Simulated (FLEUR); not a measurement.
# Calculated records

### Mn3ZnC: which magnetic order is lowest

It takes space group Pm-3m (No. 221, cubic). The conventional cell has a = 3.876 Å, b = 3.876 Å, c = 3.876 Å, α = 90.00°, β = 90.00°, γ = 90.00°. Nearest to Mn lie 2 C at 1.94 Å and 8 Mn at 2.74 Å and 4 Zn at 2.74 Å. Zn has 12 Mn at 2.74 Å nearest. Nearest to C lie 6 Mn at 1.94 Å. Farther neighbours are not listed.

```xyz
5
Lattice="3.8755 0.0000 0.0000 0.0000 3.8755 0.0000 0.0000 0.0000 3.8755" Properties=species:S:1:pos:R:3 pbc="T T T"
Mn    0.0000    1.9378    1.9378
Mn    1.9378    1.9378    0.0000
Mn    1.9378    0.0000    1.9378
Zn    0.0000    0.0000    0.0000
C     1.9378    1.9378    1.9378
```

```
method                             : PBEsol; all-electron FLAPW, Dirac cores, scalar-relativistic bands
program                            : FLEUR MaX-R8.1
settings of one run                : kmax 4.4 1/bohr, gmax 13.2 1/bohr, muffin tin radii Mn: 2.28, Zn: 2.77, C: 1.29 bohr, lmax Mn: [8, 6], Zn: [10, 8], C: [6, 4], hist occupations, smearing width 0.03 eV, mixer Anderson, mixing 0.05, max iterations 90, stop 2.00e-5 me/bohr³, collinear spin, 8×8×8 k-mesh, mesh matched on, starting moments 3.5 3.5 3.5 0 0 μB
cost                               : 3 runs, 23 min in all on 4 MPI ranks of Arm Neoverse N1, shared host (the runs of this entry)
notes                              : The run is spin-polarised, with a total moment of 6.96 μB a cell. This is the lowest of 3 finished starts, no proof of the ground state.
lowest state found                 : ferromagnetic (initial ferro +++)
largest site spin moment           : 2.37 μB
next finished state                : ferrimagnetic, 73.8 meV a seeded atom higher
energy gained by spin polarisation : 277 meV a seeded atom
```

The lowest state found is ferromagnetic, reached from the start ferro +++, with moments up to 2.37 μB. The next finished state costs 74 meV a seeded atom.

[Logs and program files are shortened in this print: banners, set-up blocks, solver, clock and traceback lines can be left out without a mark of their own.]

[Logs are printed without paths, hosts, clocks, repeated set-up lines and the standing remarks that a program may print on its own settings, such as how far it seeks lower states.]

[Hosts, paths, dates, database ids (printed as entryN), source tags and the programs' standing remarks are cut or masked in the printed files.]

[Where a cell is said to come from a database of computed structures, the database is the Materials Project.]
